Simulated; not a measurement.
**RbVF3: parallel and opposed starts**

Aim: find out whether RbVF3 carries moments, and which collinear order costs least.

Program: an electronic-structure code. Level of theory: PBEsol with U = 3.2 eV on V d; plane-wave spin-polarised DFT, collinear, default PAW files, self-consistent single point. Results are calculated unless marked as measured.

**1. Set-up**

Symmetry: Pm-3m, No. 221, cubic system. The conventional cell has a = 4.182 Å, b = 4.182 Å, c = 4.182 Å, α = 90.00°, β = 90.00°, γ = 90.00°. Nearest to Rb lie 12 F at 2.96 Å. V has 6 F at 2.09 Å nearest. Nearest to F lie 2 V at 2.09 Å and 4 Rb at 2.96 Å. Farther neighbours and most contacts between anions are not listed.

**2. Order 1, typed as ferro +**

The density is converged from the given moments; the state reached depends on that start.

All moments start parallel, the simplest order.

input.yaml

```yaml
crystal:
  lattice:
    - [4.182, 0.0, 0.0]
    - [0.0, 4.182, 0.0]
    - [0.0, 0.0, 4.182]
  atoms:
    - { symbol: Rb, position: [0.0, 0.0, 0.0] }
    - { symbol: V, position: [0.5, 0.5, 0.5], spin: 2.0 }
    - { symbol: F, position: [0.5, 0.5, 0.0] }
    - { symbol: F, position: [0.0, 0.5, 0.5] }
    - { symbol: F, position: [0.5, 0.0, 0.5] }
magnetization:
  spin_polarized: true
kpoints:
  mp_grid: { grid: [8, 8, 8] }
hamiltonian:
  xc: pbesol
  hubbard:
    sites: [{ species: V, l: d, u_eff: 3.2 }]
    projectors: ortho-atomic
scf:
  occupations: { method: fermi_dirac, width: 0.1 }
checkpoint:
  write: ground.run
  compress: false
  write_wavefunctions: false
  write_every: 100000
```

On the command line:

```
$ dft run input.yaml --threads 4 --pin off --max-ram 8192MiB --backend cpu --events-out ev --progress --plain --runs-dir out
```

Numbers of over 12 decimals in the logs are rounded to 6 here.

The program printed:

```text
Engine: dft, aarch64-unknown-linux-gnu
Pseudopotentials: kind: paw
Pseudopotential: Rb, paw, valence charge 9, recommended cutoff 420 eV (normal), Rb.paw
Pseudopotential: V, paw, valence charge 13, recommended cutoff 420 eV (normal), V.paw
Pseudopotential: F, paw, valence charge 7, recommended cutoff 420 eV (normal), F.paw
Functional definition: PBEsol
  exchange = pbesol_x
  correlation = pbesol_c
Crystal: 5 atoms, lattice volume = 73.140 Å³
Basis set: ecut = 420 eV, 1365 PW (Γ)
Bands: 28, of which v1, the nominal top of the filled ones, is band 22 counted from 1 (21 counted from 0)
Symmetry: 48 space group operations
Space group: Pm-3m (ITA 221), of the structure as read, at distance tolerance 4.2e-5 Å
Magnetic group: BNS 221.92 (UNI 1594), of the structure as read, at distance tolerance 4.2e-5 Å
k-points: 35 of 512
Non-local potential: Rb, projectors of the file, l = 0: 3, l = 1: 2, l = 2: 2
Non-local potential: V, projectors of the file, l = 0: 3, l = 1: 2, l = 2: 3, l = 3: 1
Non-local potential: F, projectors of the file, l = 0: 2, l = 1: 2, l = 2: 1
PAW form: soft (Blöchl's): semilocal exchange-correlation on the pseudo side does not see the compensation charge
PAW frozen core: Rb, regenerated for the run's functional, and the local potential with it (the file was generated under x = pbe(κ = 0.804, μ = 0.219515), c = pbe(β = 0.066725))
PAW frozen core: V, regenerated for the run's functional, and the local potential with it (the file was generated under x = pbe(κ = 0.804, μ = 0.219515), c = pbe(β = 0.066725))
PAW frozen core: F, regenerated for the run's functional, and the local potential with it (the file was generated under x = pbe(κ = 0.804, μ = 0.219515), c = pbe(β = 0.066725))
PAW one-centre angular grid: Rb, 110 points (default); XC on 64 Gauss nodes
PAW one-centre angular grid: V, 590 points (default); XC on 64 Gauss nodes
PAW one-centre angular grid: F, 110 points (default); XC on 64 Gauss nodes
Initial density: superposition of atomic densities (chi_scale 0.1, normalization cell, long waves kept (reshape's long-wave potential 0.00 eV rms))
Starting moments: Σ|m| = 2 μB on 1 of 5 sites
Initial wavefunctions: pseudopotential atomic-orbital guess
Functional: x = pbesol(κ = 0.804, μ = 0.123457), c = pbesol(β = 0.046)
SCF iter   1: F=—  HF=-8515.141033 eV  |F-HF|=—  |Δ(HF+E_count)|=         —  Δρ=1.90e-1 (↑1.90e-1 ↓1.23e-1)  dr2=6.70e1  dr2_m=1.67e0  M=3.064 μB ∫|m|=3.415 μB  β_m=1.00  ethr=3.10e-3  ⟨swp⟩=6.3  Hψ=8348  notcnv=0
preconditioner: auto → Kerker (q_TF=auto, 2.497 Å⁻¹)  [metal: Δε(μ)=0.013 eV  Ē_g=11.315 eV  σ=0.100 eV  W_gap=0.03  n_scr=18 (ndim 8)  ℏωp=24.9 eV  f_vac=0.000  D(μ)=3.85/eV (n_scr^D=32)]
spin=Collinear: Kerker preconditioning applied to the charge; magnetization (m = ρ↑ − ρ↓) channel mixes plain (no charge-response kernel on spin).
SCF iter   2: F=—  HF=-8506.178869 eV  |F-HF|=—  |Δ(HF+E_count)|=    8.96e0  Δρ=3.67e-2 (↑3.67e-2 ↓2.38e-2)  dr2=2.29e0  dr2_m=1.59e-1  M=3.000 μB ∫|m|=3.150 μB  β_m=1.00  ethr=3.10e-3  ⟨swp⟩=3.9  Hψ=5237  notcnv=0  defer=11
SCF iter   3: F=—  HF=-8506.735682 eV  |F-HF|=—  |Δ(HF+E_count)|=   5.57e-1  Δρ=2.34e-2 (↑2.34e-2 ↓1.65e-2)  dr2=1.10e0  dr2_m=2.14e-2  M=3.000 μB ∫|m|=3.113 μB  β_m=1.00  ethr=3.10e-3  ⟨swp⟩=2.2  Hψ=2768  notcnv=0  defer=50
SCF iter   4: F=—  HF=-8506.848317 eV  |F-HF|=—  |Δ(HF+E_count)|=   1.13e-1  Δρ=1.04e-2 (↑1.04e-2 ↓7.02e-3)  dr2=1.20e-1  dr2_m=6.59e-3  M=3.000 μB ∫|m|=3.081 μB  β_m=0.30  ethr=2.55e-3  ⟨swp⟩=3.2  Hψ=4411  notcnv=0  defer=61
SCF iter   5: F=—  HF=-8507.072656 eV  |F-HF|=—  |Δ(HF+E_count)|=   2.24e-1  Δρ=6.17e-3 (↑6.17e-3 ↓4.30e-3)  dr2=5.48e-2  dr2_m=2.57e-3  M=3.000 μB ∫|m|=3.076 μB  β_m=1.00  ethr=2.80e-4  ⟨swp⟩=2.1  Hψ=2828  notcnv=0  defer=66
SCF iter   6: F=—  HF=-8507.191573 eV  |F-HF|=—  |Δ(HF+E_count)|=   1.19e-1  Δρ=2.85e-3 (↑2.85e-3 ↓2.71e-3)  dr2=1.38e-2  dr2_m=1.29e-4  M=3.000 μB ∫|m|=3.073 μB  β_m=1.00  ethr=1.28e-4  ⟨swp⟩=2.3  Hψ=3041  notcnv=0  defer=67
SCF iter   7: F=—  HF=-8507.242089 eV  |F-HF|=—  |Δ(HF+E_count)|=   5.05e-2  Δρ=1.16e-3 (↑1.16e-3 ↓9.87e-4)  dr2=2.30e-3  dr2_m=3.36e-5  M=3.000 μB ∫|m|=3.067 μB  β_m=0.30  ethr=3.22e-5  ⟨swp⟩=2.0  Hψ=2823  notcnv=0  defer=67
SCF iter   8: F=—  HF=-8507.269257 eV  |F-HF|=—  |Δ(HF+E_count)|=   2.72e-2  Δρ=9.07e-4 (↑9.07e-4 ↓7.10e-4)  dr2=1.52e-3  dr2_m=4.58e-5  M=3.000 μB ∫|m|=3.064 μB  β_m=0.30  ethr=5.36e-6  ⟨swp⟩=1.5  Hψ=2026  notcnv=0  defer=69
Mixer restart at iter 8: flushing history
spin-set hold released at iteration 8 (site moments contracting): the magnetisation degrees of freedom join the quasi-Newton model from the next iteration; the mixer history was flushed
SCF iter   9: F=—  HF=-8507.282849 eV  |F-HF|=—  |Δ(HF+E_count)|=   1.36e-2  Δρ=7.22e-4 (↑7.22e-4 ↓5.52e-4)  dr2=1.10e-3  dr2_m=4.73e-5  M=3.000 μB ∫|m|=3.062 μB  β_m=0.65  ethr=3.54e-6  ⟨swp⟩=1.4  Hψ=1943  notcnv=0  defer=69
SCF iter  10: F=—  HF=-8507.296480 eV  |F-HF|=—  |Δ(HF+E_count)|=   1.36e-2  Δρ=2.75e-4 (↑2.75e-4 ↓1.93e-4)  dr2=2.86e-4  dr2_m=1.33e-5  M=3.000 μB ∫|m|=3.056 μB  β_m=0.82  ethr=2.56e-6  ⟨swp⟩=3.0  Hψ=3479  notcnv=0  defer=70
SCF iter  11: F=—  HF=-8507.296425 eV  |F-HF|=—  |Δ(HF+E_count)|=   5.50e-5  Δρ=1.45e-4 (↑1.25e-4 ↓1.45e-4)  dr2=1.05e-4  dr2_m=8.01e-7  M=3.000 μB ∫|m|=3.055 μB  β_m=0.91  ethr=6.65e-7  ⟨swp⟩=1.5  Hψ=2286  notcnv=0  defer=67
SCF iter  12: F=—  HF=-8507.296395 eV  |F-HF|=—  |Δ(HF+E_count)|=   3.02e-5  Δρ=1.18e-4 (↑9.45e-5 ↓1.18e-4)  dr2=2.47e-5  dr2_m=2.05e-7  M=3.000 μB ∫|m|=3.055 μB  β_m=0.84  ethr=2.43e-7  ⟨swp⟩=2.1  Hψ=2756  notcnv=0  defer=69
SCF iter  13: F=—  HF=-8507.296388 eV  |F-HF|=—  |Δ(HF+E_count)|=   6.96e-6  Δρ=4.18e-5 (↑4.18e-5 ↓1.80e-5)  dr2=2.51e-6  dr2_m=3.20e-7  M=3.000 μB ∫|m|=3.055 μB  β_m=0.92  ethr=5.74e-8  ⟨swp⟩=2.1  Hψ=3061  notcnv=0  defer=73
iter 14 met the thresholds in force, and the SCF goes on: an eigenvalue changes by 0.57 meV, over its tolerance of 0.50 meV (output.eigenvalues, Limitations)
SCF iter  14: F=-8507.296388 eV  HF=-8507.296388 eV  |F-HF|=6.15e-8  |Δ(HF+E_count)|=   1.89e-7  Δρ=6.00e-6 (↑6.00e-6 ↓5.68e-6)  dr2=7.56e-8  dr2_m=5.26e-9  M=3.000 μB ∫|m|=3.055 μB  β_m=0.96  ethr=2.33e-10  ⟨swp⟩=5.9  Hψ=7246  notcnv=0
SCF iter  15: F=-8507.296388 eV  HF=-8507.296388 eV  |F-HF|=4.47e-9  |Δ(HF+E_count)|=   7.87e-8  Δρ=1.71e-6 (↑1.71e-6 ↓1.50e-6)  dr2=4.23e-9  dr2_m=1.83e-10  M=3.000 μB ∫|m|=3.055 μB  ethr=1.76e-10  ⟨swp⟩=1.0  Hψ=5496  notcnv=0
SCF 1 converged in 15 iterations: F = -8507.296388 eV  dr2 = 4.23e-9
  greatest PAW one-centre occupation: 1.000 electrons in one spin orbital (limit 2), on the V atom at site 1 (counted from 0), in its partial waves of l = 1
SCF converged after 15 iterations
an eigenvalue changed by more than its tolerance at an iteration that met the thresholds in force, so the SCF went on 1 time: the last check found none over its tolerance
Magnetization: 3.0000 μB (23.0000 up, 20.0000 down)
Absolute magnetization: 3.0583 μB (∫|ρ↑−ρ↓|, with the PAW one-centre terms)
Spin contamination: 0.0041 ħ² per cell (⟨S²⟩ above its minimum at these occupations)
Per-site moments (μB) at R_I (Å): [(0.00355674, 1.219812), (2.250381, 0.862538), (0.018485, 0.862538), (0.018485, 0.862538), (0.018485, 0.862538)]
Free energy (F): -8507.296388 eV
Harris-Foulkes:  -8507.296388 eV  (|F-HF|=4.47e-9)
Internal energy: -8507.296388 eV  (E = F + TS)
E sigma→0 (E₀):  -8507.296388 eV
Entropy (-TS):   -0.000000 eV (-0.000 meV/atom)
Fermi energy:    9.225890 eV
--- Per-component energies (eV) ---
  E_band       = -368.691286
  E_kinetic    = 1146.814077
  E_local      = -3679.814920  (includes V_loc(G=0)·N_el)
  E_nonlocal   = 360.117114
  E_hartree    = 1425.562451
  E_xc         = -493.237172
  E_vxc        = -603.504910  (∫ρ·V_xc dr)
  E_hubbard    = 0.770447  (on-site DFT+U / exact-exchange correction)
  E_vhub       = -4.072057  (the Hubbard potential's part of the band-sum identity)
  E_paw        = -4241.487086  (= ΣΔE_a)
  E_vpaw       = -439.359505  (= ΣTr[D̂ρ^β])
  E_aug_tail   = 0.006165  (compensation charges beyond the density's cutoff)
  E_ewald      = -3026.428141
  E_core_change = 0.400678  (= ΣΔE_core)
  E_smearing   = -0.000000  (= −TS)
  E_closure    = -0.000000  (closes the sum)
  Σ components = -8507.296388   (vs F -8507.296388, Δ=0.00e0)
Occupation matrices written to <dir>
```

It took 3.7 s on 4 threads of Arm Neoverse V2, shared host; peak memory 0.44 GiB.

Site moment by atom:

```tsv
atom	site moment (μB)
Rb1	0.00
V2	2.25
F3	0.02
F4	0.02
F5	0.02
```

The run ends ferromagnetic, with moments up to 2.25 μB.

**3. Order 2, typed as antiferro q=(1/2,1/2,1/2) +−**

Wavevectors q are in fractions of the reciprocal vectors of the first cell as typed.

Now an order with opposed moments, at the same cutoff and smearing.

To compare like with like, the orbital state of the lowest run so far is carried over.

The cell is doubled to 10 atoms to hold this order.

input.yaml

```yaml
crystal:
  lattice:
    - [8.364, 0.0, 0.0]
    - [4.182, 4.182, 0.0]
    - [4.182, 0.0, 4.182]
  atoms:
    - { symbol: Rb, position: [0.0, 0.0, 0.0] }
    - { symbol: Rb, position: [0.5, 0.0, 0.0] }
    - { symbol: V, position: [0.75, 0.5, 0.5], spin: 2.0 }
    - { symbol: V, position: [0.25, 0.5, 0.5], spin: -2.0 }
    - { symbol: F, position: [0.0, 0.5, 0.0] }
    - { symbol: F, position: [0.5, 0.5, 0.0] }
    - { symbol: F, position: [0.5, 0.5, 0.5] }
    - { symbol: F, position: [0.0, 0.5, 0.5] }
    - { symbol: F, position: [0.0, 0.0, 0.5] }
    - { symbol: F, position: [0.5, 0.0, 0.5] }
magnetization:
  spin_polarized: true
kpoints:
  mp_grid: { grid: [4, 8, 8] }
hamiltonian:
  xc: pbesol
  hubbard:
    occupation_matrices:
      a1_more:
        matrix:
          - [0.1118, 0.0, 0.0, 0.0, 0.0]
          - [0.0, 0.9967, 0.0, 0.0, 0.0]
          - [0.0, 0.0, 0.9967, 0.0, 0.0]
          - [0.0, 0.0, 0.0, 0.1118, 0.0]
          - [0.0, 0.0, 0.0, 0.0, 0.9967]
      a1_less:
        matrix:
          - [0.094, 0.0, 0.0, 0.0, 0.0]
          - [0.0, 0.0355, 0.0, 0.0, 0.0]
          - [0.0, 0.0, 0.0355, 0.0, 0.0]
          - [0.0, 0.0, 0.0, 0.094, 0.0]
          - [0.0, 0.0, 0.0, 0.0, 0.0355]
    sites:
      - { site: 2, l: d, u_eff: 3.2, starting_ns: [{ spin: up, occupation_matrix: a1_more }, { spin: down, occupation_matrix: a1_less }] }
      - { site: 3, l: d, u_eff: 3.2, starting_ns: [{ spin: up, occupation_matrix: a1_less }, { spin: down, occupation_matrix: a1_more }] }
    projectors: ortho-atomic
scf:
  occupations: { method: fermi_dirac, width: 0.1 }
  lower_state_search: "off"
checkpoint:
  write: ground.run
  compress: false
  write_wavefunctions: false
  write_every: 100000
```

The program printed:

```text
[...]
Crystal: 10 atoms, lattice volume = 146.279 Å³
Basis set: ecut = 420 eV, 2837 PW (Γ)
Bands: 55, of which v1, the nominal top of the filled ones, is band 43 counted from 1 (42 counted from 0)
Symmetry: 48 space group operations
[...]
k-points: 19 of 256
[...]
Starting moments: Σ|m| = 4 μB on 2 of 10 sites
Starting magnetic order: antiferromagnet; a translation exchanges its spin sublattices: spin-degenerate at every k-point
[...]
SCF iter   1: F=—  HF=-17031.213250 eV  |F-HF|=—  |Δ(HF+E_count)|=         —  Δρ=1.39e-1 (↑1.39e-1 ↓1.39e-1)  dr2=9.91e1  dr2_m=1.87e0  M=0.000 μB ∫|m|=5.760 μB  β_m=1.00  ethr=3.10e-3  ⟨swp⟩=6.5  Hψ=3985  notcnv=0  defer=6
[...]
spin=Collinear: Resta preconditioning applied to the charge; magnetization (m = ρ↑ − ρ↓) channel mixes plain (no charge-response kernel on spin).
SCF iter   2: F=—  HF=-17014.965466 eV  |F-HF|=—  |Δ(HF+E_count)|=    1.62e1  Δρ=2.75e-2 (↑2.75e-2 ↓2.75e-2)  dr2=3.67e0  dr2_m=2.06e-1  M=0.000 μB ∫|m|=5.953 μB  β_m=1.00  ethr=3.10e-3  ⟨swp⟩=4.0  Hψ=2950  notcnv=0  defer=36
[...]
SCF iter  11: F=-17014.658285 eV  HF=-17014.658285 eV  |F-HF|=1.32e-9  |Δ(HF+E_count)|=   3.49e-8  Δρ=1.36e-6 (↑1.36e-6 ↓1.36e-6)  dr2=2.09e-8  dr2_m=6.22e-11  M=0.000 μB ∫|m|=6.028 μB  ethr=1.16e-10  ⟨swp⟩=2.0  Hψ=1938  notcnv=0
SCF 1 converged in 11 iterations: F = -17014.658285 eV  dr2 = 2.09e-8
[...]
SCF converged after 11 iterations
Magnetization: 0.0000 μB (43.0000 up, 43.0000 down)
Absolute magnetization: 6.0207 μB (∫|ρ↑−ρ↓|, with the PAW one-centre terms)
[...]
Per-site moments (μB) at R_I (Å): [(-3.5929824696624415e-16, 1.219812), (3.592982469662443e-16, 1.219812), (2.247468, 0.862537), (-2.247468, 0.862538), (3.7984206544852365e-17, 0.862538), (-3.798420654485234e-17, 0.862538), (-1.1040994719363406e-17, 0.862538), (-1.1115389448943304e-17, 0.862537), (-3.4283004918956408e-18, 0.862538), (3.4283004918955638e-18, 0.862538)]
Free energy (F): -17014.658285 eV
[...]
Internal energy: -17014.658285 eV  (E = F + TS)
E sigma→0 (E₀):  -17014.658285 eV
Entropy (-TS):   -0.000000 eV (-0.000 meV/atom)
Fermi energy:    9.155635 eV
[...]
--- Specified on-site occupations, and those of the state reported ---
  electrons in the specified blocks: 7.0164 specified, 7.0289 found
  site 3 (l=d) ↑: largest change of an orbital's occupation 0.0030; electrons 0.2945 specified, 0.2995 found; spectral distance 0.0058
  site 2 (l=d) ↓: largest change of an orbital's occupation 0.0030; electrons 0.2945 specified, 0.2995 found; spectral distance 0.0058
[...]
Occupation matrices written to <dir>
```

It took 3.3 s on 4 threads; peak memory 0.72 GiB; 12 s of CPU time.

Site moment by atom:

```tsv
atom	site moment (μB)
Rb1	0.00
Rb2	0.00
V3	2.25
V4	-2.25
F5	0.00
F6	0.00
F7	0.00
F8	0.00
F9	0.00
F10	0.00
```

The run ends antiferromagnetic, with moments up to 2.25 μB, 6.55 meV an atom below the first run in free energy.

**4. Run 3 (antiferro q=(0,1/2,1/2) +−)**

A self-consistent run from these starting moments shows which magnetic state they lead to.

The shells start from the occupation matrices of the lowest run so far, in the hope that the orders share one orbital state.

The cell is doubled to 10 atoms to hold this order.

This run holds the same structure in another cell (a 8.364 → 4.182 Å, b 5.914 → 8.364 Å, α 60.0 → 45.0°, β 45.0 → 90.0°, γ 45.0 → 90.0°).

input.yaml

```yaml
crystal:
  lattice:
    - [4.182, 0.0, 0.0]
    - [0.0, 8.364, 0.0]
    - [0.0, 4.182, 4.182]
  atoms:
    - { symbol: Rb, position: [0.0, 0.0, 0.0] }
    - { symbol: Rb, position: [0.0, 0.5, 0.0] }
    - { symbol: V, position: [0.5, 0.0, 0.5], spin: 2.0 }
    - { symbol: V, position: [0.5, 0.5, 0.5], spin: -2.0 }
    - { symbol: F, position: [0.5, 0.25, 0.0] }
    - { symbol: F, position: [0.5, 0.75, 0.0] }
    - { symbol: F, position: [0.0, 0.0, 0.5] }
    - { symbol: F, position: [0.0, 0.5, 0.5] }
    - { symbol: F, position: [0.5, 0.75, 0.5] }
    - { symbol: F, position: [0.5, 0.25, 0.5] }
magnetization:
  spin_polarized: true
kpoints:
  mp_grid: { grid: [8, 4, 8] }
hamiltonian:
  xc: pbesol
  hubbard:
    occupation_matrices:
      a1_more:
        matrix:
          - [0.1142, 0.0, 0.0, 0.0, 0.0]
          - [0.0, 0.9955, 0.0, 0.0, 0.0]
          - [0.0, 0.0, 0.9955, 0.0, 0.0]
          - [0.0, 0.0, 0.0, 0.1142, 0.0]
          - [0.0, 0.0, 0.0, 0.0, 0.9955]
      a1_less:
        matrix:
          - [0.0921, 0.0, 0.0, 0.0, 0.0]
          - [0.0, 0.0385, 0.0, 0.0, 0.0]
          - [0.0, 0.0, 0.0385, 0.0, 0.0]
          - [0.0, 0.0, 0.0, 0.0921, 0.0]
          - [0.0, 0.0, 0.0, 0.0, 0.0385]
    sites:
      - { site: 2, l: d, u_eff: 3.2, starting_ns: [{ spin: up, occupation_matrix: a1_more }, { spin: down, occupation_matrix: a1_less }] }
      - { site: 3, l: d, u_eff: 3.2, starting_ns: [{ spin: up, occupation_matrix: a1_less }, { spin: down, occupation_matrix: a1_more }] }
    projectors: ortho-atomic
scf:
  occupations: { method: fermi_dirac, width: 0.1 }
  lower_state_search: "off"
checkpoint:
  write: ground.run
  compress: false
  write_wavefunctions: false
  write_every: 100000
```

The program printed:

```text
[...]
Crystal: 10 atoms, lattice volume = 146.279 Å³
Basis set: ecut = 420 eV, 2817 PW (Γ)
Bands: 55, of which v1, the nominal top of the filled ones, is band 43 counted from 1 (42 counted from 0)
Symmetry: 16 space group operations
[...]
k-points: 45 of 256
[...]
Starting moments: Σ|m| = 4 μB on 2 of 10 sites
[...]
Free energy (F): -17014.636508 eV
[...]
Internal energy: -17014.636507 eV  (E = F + TS)
E sigma→0 (E₀):  -17014.636507 eV
Entropy (-TS):   -0.000000 eV (-0.000 meV/atom)
Fermi energy:    9.208604 eV
[...]
--- Specified on-site occupations, and those of the state reported ---
  electrons in the specified blocks: 7.0292 specified, 7.0247 found
[...]
Occupation matrices written to <dir>
[key lines of the parts left out:]
SCF converged after 12 iterations
Magnetization: 0.0000 μB (43.0000 up, 43.0000 down)
```

The job ended after 8.3 s (4 threads; peak memory 0.91 GiB).

Site moment by atom:

```tsv
atom	site moment (μB)
Rb1	0.00
Rb2	0.00
V3	2.25
V4	-2.25
F5	0.00
F6	0.00
F7	0.02
F8	-0.02
F9	0.00
F10	0.00
```

The run ends antiferromagnetic, with moments up to 2.25 μB, 4.37 meV an atom below the first run in free energy.

(Part 1 of 2 ends here.)

[Logs and program files are shortened in this print: banners, set-up blocks, solver, clock and traceback lines can be left out without a mark of their own.]

[Logs are printed without paths, hosts, clocks, repeated set-up lines and the standing remarks that a program may print on its own settings, such as how far it seeks lower states.]

[Hosts, paths, dates, database ids (printed as entryN), source tags and the programs' standing remarks are cut or masked in the printed files.]

[Where a cell is said to come from a database of computed structures, the database is the Materials Project.]
